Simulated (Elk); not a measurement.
**RbCl: what the settings do to the optical spectrum**

How far do the settings move the optical read-outs of RbCl? The cell comes from an older database entry, whose edges can differ from later determinations, mostly by under a per cent.

Program: Elk 11.2.3 (patched build). Level of theory: DFT, PBE, all-electron APW+lo, Dirac cores, scalar-relativistic bands, independent-particle optical response without local fields. Results are calculated unless marked as measured.

The database entry behind the starting cell differs from later determinations by our own check (about 0.5 % short), so it need not match the best structure at ambient conditions.

### Step 1. The starting structure

It takes space group Fm-3m (No. 225, cubic). Conventional cell: a = 6.548 Å, b = 6.548 Å, c = 6.548 Å, α = 90.00°, β = 90.00°, γ = 90.00°. Nearest to Rb lie 6 Cl at 3.27 Å. Cl has 6 Rb at 3.27 Å nearest. Farther neighbours and most contacts between anions are not listed.

### Step 2. Ground state

The self-consistent density comes first; it also tells whether there is a gap, which decides the occupations and the need for a Drude term.

This step: DFT, PBE, all-electron APW+lo, Dirac cores, scalar-relativistic bands, ground state (Elk 11.2.3 (patched build)).

The input, elk.in:

```
tasks
  0
  120

xctype
  20

nempty
  14

lorbcnd
  .true.

rgkmax
  7.0

swidth
  0.0018375

maxscl
  100

epsengy
  1e-05

sppath
  './'

avec
  0.000000000000 6.186963332025 6.186963332025
  6.186963332025 0.000000000000 6.186963332025
  6.186963332025 6.186963332025 0.000000000000

atoms
  2
  'Rb.in'
  1
  0.000000000000 0.000000000000 0.000000000000   0.000 0.000 0.000
  'Cl.in'
  1
  0.500000000000 0.500000000000 0.500000000000   0.000 0.000 0.000

ngridk
  9 9 9
```

Launch:

```console
$ OMP_NUM_THREADS=4 elk
```

Numbers of over 12 decimals in the logs are rounded to 6 here.

Log:

```text
┌─────────────────────────┐
│ Elk code version 11.2.3 │
└─────────────────────────┘

All units are atomic (Hartree, Bohr, etc.)

┌─────────────────────────────────────────────────┐
│ Ground-state run starting from atomic densities │
└─────────────────────────────────────────────────┘

Lattice vectors :
   0.000000000       6.186963332       6.186963332
   6.186963332       0.000000000       6.186963332
   6.186963332       6.186963332       0.000000000

Reciprocal lattice vectors :
 -0.5077761876      0.5077761876      0.5077761876
[...]
Charges :
 core                        :    38.00000000
 valence                     :    16.00000000
 interstitial                :    2.913257675
 muffin-tins (core leakage)
  species : 1 (Rb)
   atom 1                    :    35.40963788     (  0.9276546071E-04)
  species : 2 (Cl)
   atom 1                    :    15.67710445     (  0.1514742991E-04)
 total in muffin-tins        :    51.08674233
 total calculated charge     :    53.99990882
 total charge                :    54.00000000
 error                       :   0.9117923078E-04

┌──────────────────────────────┐
│ Self-consistent loop stopped │
└──────────────────────────────┘

Wrote STATE.OUT
[key lines of the parts left out:]
total energy                :     -3443.1230800369
```

Run time: 9.5 s. Hardware: 4 threads of Arm Neoverse V1, shared host; peak memory 0.06 GiB.

This step gave:

```
total energy           : -3443 Ha
Fermi energy           : 0.4535 eV
DOS at the Fermi level : 2.00e-9 states/eV/cell
gap on the k-mesh      : 5.074 eV
direct gap on the mesh : 5.074 eV
```

There is a gap, 5.07 eV on this mesh (points off the mesh can give less), so no carriers' term is needed.

### Step 3. Independent particles

The spectrum is a sum over vertical transitions between filled and empty bands at the fixed density, so many empty bands are needed.

This step: DFT, PBE, all-electron APW+lo, Dirac cores, scalar-relativistic bands, independent-particle optical response without local fields (Elk 11.2.3 (patched build)).

Changes to elk.in since step 2:

```diff
@@ -1,4 +1,6 @@
 tasks
-  0
-  120
+  121
+
+optcomp
+  1 1
 
@@ -17,9 +19,7 @@
 swidth
-  0.0018375
+  0.0055124
 
-maxscl
-  100
-
-epsengy
-  1e-05
+wplot
+  400 100 0
+  0.0 0.80849
```

Launch:

```console
$ OMP_NUM_THREADS=4 elk
```

Log:

```text
┌─────────────────────────────────┐
│ Elk code version 11.2.3 started │
└─────────────────────────────────┘

Info(readinput): the functional depends on the density's gradient
 muffin-tin radial points multiplied by    2.00000
 (not where nrmtscf is given)

┌────────────────────┐
│ Current task : 121 │
└────────────────────┘

Info(dielectric):
 dielectric tensor written to EPSILON_ij.OUT
 optical conductivity written to SIGMA_ij.OUT
 for components
  i = 1, j = 1

┌──────────────────┐
│ Elk code stopped │
└──────────────────┘
```

It took 1.1 s on 4 threads; peak memory 0.03 GiB.

Numbers from this step:

```
electronic dielectric constant ε∞, mean over x, y and z (by symmetry where fewer were run) : 2.502
main peak of Im epsilon, first axis                                                        : 10.00 eV
```

The Im ε, E ∥ x has structure finer than the step of the table below, so its rows give means over 1 eV, whole bins alone (the curve runs from 0 to 21.9 eV). Peaks (eV: height): 7.9: 3.10, 10.0: 3.59, 15.5: 2.88, 17.9: 2.41, 20.3: 1.47.

Values under the direct gap are tails of Lorentzian lines. The Im ε, E ∥ x by photon energy; means over each step:

photon energy (eV), Im ε, E ∥ x and a bar:
```
        1       0.01 
        2       0.01 
        3       0.02 
        4       0.04 
        5       0.21 ##
        6       0.72 #######
        7       1.81 ##################
        8       2.58 ##########################
        9       1.47 ###############
       10       3.04 ##############################
       11       2.26 ######################
       12       0.89 #########
       13       0.87 #########
       14       0.94 #########
       15       1.70 #################
       16       2.13 #####################
       17       1.36 #############
       18       2.09 #####################
       19       1.25 ############
       20       1.23 ############
       21       0.70 #######
```

### Step 4. RPA with local fields

Local fields let the induced charge screen the field inside the cell, which as a rule lowers ε, most along directions where the density is uneven.

This step: DFT, PBE, all-electron APW+lo, Dirac cores, scalar-relativistic bands, RPA, optical limit (Elk 11.2.3 (patched build)).

Changes to elk.in since step 3:

```diff
@@ -1,3 +1,9 @@
 tasks
-  121
+  320
+
+fxctype
+  1
+
+gmaxrf
+  2.2
```

Launch:

```console
$ OMP_NUM_THREADS=4 elk
```

Log:

```text
┌─────────────────────────────────┐
│ Elk code version 11.2.3 started │
└─────────────────────────────────┘

Info(readinput): the functional depends on the density's gradient
 muffin-tin radial points multiplied by    2.00000
 (not where nrmtscf is given)

┌────────────────────┐
│ Current task : 320 │
└────────────────────┘

Info(tddftlr):
 Dielectric tensor written to EPSILON_TDDFT_ij.OUT
 Inverse written to EPSINV_TDDFT_ij.OUT
 Macroscopic part written to EPSM_TDDFT_ij.OUT
 for components
  i = 1, j = 1

 Faraday angle parameters Δδ and Δβ written to FARADAY.OUT
 MOKE Kerr angle written to KERR_TDDFT.OUT
 Magnetic linear dichroism (MLD) spectrum written to MLD.OUT

 Note that the q-vector is zero and therefore the head of the
 tensor is a 3 × 3 matrix and the wings are 3 × ngrf matrices

┌──────────────────┐
│ Elk code stopped │
└──────────────────┘
```

Elapsed: 2.7 min, on 4 threads; peak memory 0.05 GiB.

This step gave:

- electronic dielectric constant ε∞, mean over x, y and z (by symmetry where fewer were run): 2.152
- main peak of Im epsilon, first axis: 10.84 eV

The runs together. Table of Im ε by photon energy; read off at these points:

| photon energy (eV) | base run | RPA with local fields |
| --- | --- | --- |
| 0.00 | 0 | - |
| 0.50 | 0.00243 | 0.00177 |
| 1.00 | 0.00498 | 0.00363 |
| 1.50 | 0.00778 | 0.00568 |
| 2.00 | 0.0110 | 0.00806 |
| 2.50 | 0.0150 | 0.0110 |
| 3.00 | 0.0201 | 0.0148 |
| 3.50 | 0.0272 | 0.0201 |
| 4.00 | 0.0384 | 0.0287 |
| 4.50 | 0.0601 | 0.0461 |
| 5.00 | 0.150 | 0.124 |
| 5.50 | 0.519 | 0.456 |
| 6.00 | 0.797 | 0.656 |
| 6.50 | 1.07 | 0.743 |
| 7.00 | 1.90 | 1.28 |
| 7.50 | 2.41 | 1.57 |
| 7.92 | 3.10 | 2.21 |
| 8.00 | 2.93 | 2.20 |
| 8.50 | 1.95 | 1.63 |
| 9.00 | 1.20 | 0.807 |
| 9.50 | 2.05 | 1.04 |
| 10.00 | 3.59 | 1.92 |
| 10.50 | 2.90 | 1.95 |
| 10.84 | 2.68 | 2.51 |
| 11.00 | 1.99 | 2.04 |
| 11.50 | 1.22 | 1.67 |
| 12.00 | 0.919 | 1.01 |
| 12.50 | 0.812 | 0.763 |
| 13.00 | 0.889 | 0.741 |
| 13.50 | 0.792 | 0.672 |
| 14.00 | 1.05 | 0.690 |
| 14.50 | 1.10 | 0.591 |
| 15.00 | 1.53 | 0.554 |
| 15.50 | 2.87 | 0.778 |
| 16.00 | 2.19 | 0.990 |
| 16.50 | 1.32 | 0.983 |
| 17.00 | 1.10 | 1.20 |
| 17.50 | 1.84 | 1.20 |
| 17.88 | 2.41 | 1.10 |
| 18.00 | 2.26 | 1.13 |
| 18.50 | 1.81 | 1.18 |
| 19.00 | 1.21 | 1.02 |
| 19.50 | 1.03 | 0.764 |
| 20.00 | 1.28 | 0.676 |
| 20.30 | 1.46 | 0.777 |
| 20.50 | 1.04 | 0.844 |
| 21.00 | 0.623 | 0.946 |
| 21.50 | 0.664 | 0.655 |

ε∞ goes from 2.50 to 2.15 and the main peak, at 10.0 eV before, now lies at 10.8 eV (another peak of like height takes the lead), at 16 times the base run's time with the bands' step included (this step alone took 2.7 min, against 1.1 s).

### Step 5. ALDA kernel

ALDA on top of RPA lets exchange and correlation respond too.

This step: DFT, PBE, all-electron APW+lo, Dirac cores, scalar-relativistic bands, linear-response TDDFT with the ALDA kernel, optical limit (Elk 11.2.3 (patched build)).

Changes to elk.in since step 4:

```diff
@@ -4,3 +4,3 @@
 fxctype
-  1
+  3
```

Launch:

```console
$ OMP_NUM_THREADS=4 elk
```

Log:

```text
┌─────────────────────────────────┐
│ Elk code version 11.2.3 started │
└─────────────────────────────────┘

Info(readinput): the functional depends on the density's gradient
 muffin-tin radial points multiplied by    2.00000
 (not where nrmtscf is given)

┌────────────────────┐
│ Current task : 320 │
└────────────────────┘

Info(tddftlr):
 Dielectric tensor written to EPSILON_TDDFT_ij.OUT
 Inverse written to EPSINV_TDDFT_ij.OUT
 Macroscopic part written to EPSM_TDDFT_ij.OUT
 for components
  i = 1, j = 1

 Faraday angle parameters Δδ and Δβ written to FARADAY.OUT
 MOKE Kerr angle written to KERR_TDDFT.OUT
 Magnetic linear dichroism (MLD) spectrum written to MLD.OUT

 Note that the q-vector is zero and therefore the head of the
 tensor is a 3 × 3 matrix and the wings are 3 × ngrf matrices

┌──────────────────┐
│ Elk code stopped │
└──────────────────┘
```

It took 2.8 min on 4 threads; peak memory 0.15 GiB; 10 min of CPU time.

Read-outs, printed or worked out from the files:

| Quantity | Value |
| --- | --- |
| electronic dielectric constant ε∞, mean over x, y and z (by symmetry where fewer were run) | 2.272 |
| main peak of Im epsilon, first axis | 10.78 eV |

The Im ε has structure finer than the step of the table below, so its rows give means over 0.5 eV, whole bins alone (the curve runs from 0.0550 to 21.9 eV). Peaks (eV: height): RPA with local fields 7.98: 2.23, 10.84: 2.52, 17.71: 1.26; ALDA kernel 7.87: 2.48, 10.12: 2.51, 10.78: 2.56, 16.72: 1.47, 20.90: 1.06.

The runs together. The Im ε by photon energy; means over each step:

| photon energy (eV) | RPA with local fields | ALDA kernel |
| --- | --- | --- |
| 0.5 | 0.00177 | 0.00213 |
| 1.0 | 0.00364 | 0.00438 |
| 1.5 | 0.00569 | 0.00687 |
| 2.0 | 0.00808 | 0.00979 |
| 2.5 | 0.0110 | 0.0134 |
| 3.0 | 0.0148 | 0.0183 |
| 3.5 | 0.0203 | 0.0253 |
| 4.0 | 0.0290 | 0.0369 |
| 4.5 | 0.0477 | 0.0622 |
| 5.0 | 0.130 | 0.178 |
| 5.5 | 0.384 | 0.537 |
| 6.0 | 0.615 | 0.887 |
| 6.5 | 0.839 | 1.22 |
| 7.0 | 1.21 | 1.67 |
| 7.5 | 1.53 | 2.04 |
| 8.0 | 2.06 | 2.13 |
| 8.5 | 1.57 | 1.35 |
| 9.0 | 0.851 | 0.840 |
| 9.5 | 1.05 | 1.33 |
| 10.0 | 1.88 | 2.31 |
| 10.5 | 2.06 | 2.22 |
| 11.0 | 2.15 | 2.08 |
| 11.5 | 1.69 | 1.43 |
| 12.0 | 0.983 | 0.835 |
| 12.5 | 0.769 | 0.660 |
| 13.0 | 0.759 | 0.696 |
| 13.5 | 0.678 | 0.643 |
| 14.0 | 0.674 | 0.705 |
| 14.5 | 0.589 | 0.670 |
| 15.0 | 0.583 | 0.698 |
| 15.5 | 0.787 | 1.02 |
| 16.0 | 0.981 | 1.26 |
| 16.5 | 1.00 | 1.37 |
| 17.0 | 1.16 | 1.35 |
| 17.5 | 1.20 | 1.28 |
| 18.0 | 1.17 | 1.19 |
| 18.5 | 1.18 | 1.16 |
| 19.0 | 1.01 | 1.01 |
| 19.5 | 0.767 | 0.794 |
| 20.0 | 0.691 | 0.780 |
| 20.5 | 0.819 | 0.966 |
| 21.0 | 0.891 | 0.965 |
| 21.5 | 0.689 | 0.727 |

Against “RPA with local fields”: ε∞ goes from 2.15 to 2.27 and the main peak stays at 10.8 eV, at about the same cost with the bands' step included (this step alone took 2.8 min, against 2.7 min).

### Step 6. Cost and result

Times include the step that made the bands; memory is that of the last step alone.

Times are for 4 threads of Arm Neoverse V1, shared host. The series side by side:

| no. | run | electronic dielectric constant ε∞, mean over x, y and z (by symmetry where fewer were run) | main peak of Im epsilon, first axis (eV) | time | memory (GiB) |
| --- | --- | --- | --- | --- | --- |
| 1 | independent particles | 2.502 | 10.00 | 11 s | 0.03 |
| 2 | RPA with local fields | 2.152 | 10.84 | 2.9 min | 0.05 |
| 3 | ALDA kernel | 2.272 | 10.78 | 2.9 min | 0.15 |

### Step 7. Results

```
electronic dielectric constant ε∞, mean over x, y and z (by symmetry where fewer were run) (independent particles) : 2.50
main peak of Im epsilon, first axis                                                                                : 10.0 eV
```

ε∞ moves most in “RPA with local fields” (-14 %) and “ALDA kernel, local fields included” (-9 %). On the mesh the gap is 5.07 eV and the least direct gap 5.07 eV. Across the runs of step 6 the electronic dielectric constant ε∞, mean over x, y and z (by symmetry where fewer were run) runs from 2.15 (RPA with local fields) to 2.50 (independent particles), while the wall time spans a factor of 17. In the base spectrum excitons and phonon-assisted transitions are missing, and so are local fields; PBE gaps are as a rule too small, which pulls the onset down and ε∞ up. The sum runs over mesh points, so small or evenly spaced maxima can still be ripples of the mesh.

[Machine, clock and banner lines and Python warnings are left out of the logs.]

[Logs are printed without paths, hosts, clocks, repeated set-up lines and the standing remarks that a program may print on its own settings, such as how far it seeks lower states.]

[Hosts, paths, dates, database ids (printed as entryN), source tags and the programs' standing remarks are cut or masked in the printed files.]
